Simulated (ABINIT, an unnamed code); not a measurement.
# Ta: heat capacity C_V against temperature, fitted and tested on a withheld row

System: Ta, 1 Ta in the cell, space group Im-3m. Cell as run: a = 2.875, b = 2.875, c = 2.875 Å, angles 109.5, 109.5, 109.5°, 1 atoms.

Method: DFT PBE, scalar-relativistic, plane waves, PseudoDojo norm-conserving pseudopotentials (ABINIT 10.8.3). Settings shared by all rows: cutoff 25 Ha, 12×12×12 k-mesh, nonlocal form Legendre, Gaussian occupations, smearing width 0.01 Ha, 6×6×6 q-mesh, DOS mesh 19×19×19. The electron-phonon coupling of Ta (Im-3m) is intermediate, λ = 0.83 with ω_log = 142 K, which gives an estimated Tc of 5.8 K at μ* = 0.13; the meshes were not tested. The base run prints -0.57 GPa, mostly the error of a finite basis; the relaxation, with a smoothed and higher cutoff, had brought the cell to rest. λ is 0.83 by tetrahedra on the dense mesh and 0.91 by the unnamed code's sums without a broadening; neither is converged in the meshes. These are harmonic frequencies at zero temperature: anharmonic shifts and linewidths and thermal expansion are left out. Spin-orbit coupling is left out, which can matter for the heavy elements here. The cutoff lies under the value recommended for these files.

Harmonic thermodynamic functions per atom, summed over the density of states scaled to three modes an atom; melting is ignored.

The table, with one value held back:

| temperature (K) | heat capacity C_V (J/mol-atom/K) |
| --- | --- |
| 0 | 0.00 |
| 50 | 11.51 |
| 100 | 20.02 |
| 200 | 23.56 |
| 300 | 24.32 |
| 400 | ? |
| 500 | 24.72 |
| 600 | 24.78 |
| 700 | 24.83 |
| 800 | 24.85 |
| 900 | 24.87 |
| 1000 | 24.89 |

**Question.** Choose a law, fit it, and give the withheld heat capacity C_V (temperature = 400 K).

**Law.** At high temperature the harmonic heat capacity approaches 3R as C_V = 3R (1 − Θ²/20T² + b/T⁴), a parabola in 1/T², with Θ the second-moment Debye temperature. Only rows above 0.85 × 3R are used. In symbols, C_V = c0 + c1 w + c2 w², w = 10⁴/T², with heat capacity C_V in J/mol-atom/K.

**Fit.** Least squares on 8 rows gives c0 = 24.9418, c1 = -5.6492 and c2 = 0.4878.

| temperature (K) | w | computed | fit | computed − fit |
| --- | --- | --- | --- | --- |
| 200 | 0.25 | 23.56 | 23.560 | 0.000 |
| 300 | 0.11111 | 24.32 | 24.320 | 0.000 |
| 500 | 0.04 | 24.72 | 24.717 | 0.003 |
| 600 | 0.027778 | 24.78 | 24.785 | -0.005 |
| 700 | 0.020408 | 24.83 | 24.827 | 0.003 |
| 800 | 0.015625 | 24.85 | 24.854 | -0.004 |
| 900 | 0.012346 | 24.87 | 24.872 | -0.002 |
| 1000 | 0.01 | 24.89 | 24.885 | 0.005 |

The intercept, 24.94, stands against 3R = 24.94 J/(mol K). From the linear term, Θ = √(−20 × 10⁴ c1 / c0) = 213 K.

**Prediction.** At temperature = 400 K, w = 0.0625, so the law predicts 24.591 J/mol-atom/K. The computed value is 24.59 J/mol-atom/K, within one unit of its last digit of the prediction. The row lies between fitted rows, so this is an interpolation. The miss is of the size of the rounding of the printed values.

Measured cost of this study's runs, whether or not they are used above (ABINIT, PBE, Ta, 1 atom, k-mesh 12×12×12, cutoff 25 Ha), on shared hosts:

| run | q-mesh | hardware | wall time |
| --- | --- | --- | --- |
| single point | – | 16 MPI ranks of Arm Neoverse V1 | 3.9 s |
| phonons by linear response | 6×6×6 | 16 MPI ranks of Arm Neoverse V1 | 17 min |
| phonon density of states | 6×6×6 | 1 thread of Arm Neoverse V1 | 0.67 s |

Each time is that of one step. Some steps read the files of earlier runs, which need not all be listed here.

[Hosts, paths, dates, database ids (printed as entryN), source tags and the programs' standing remarks are cut or masked in the printed files.]
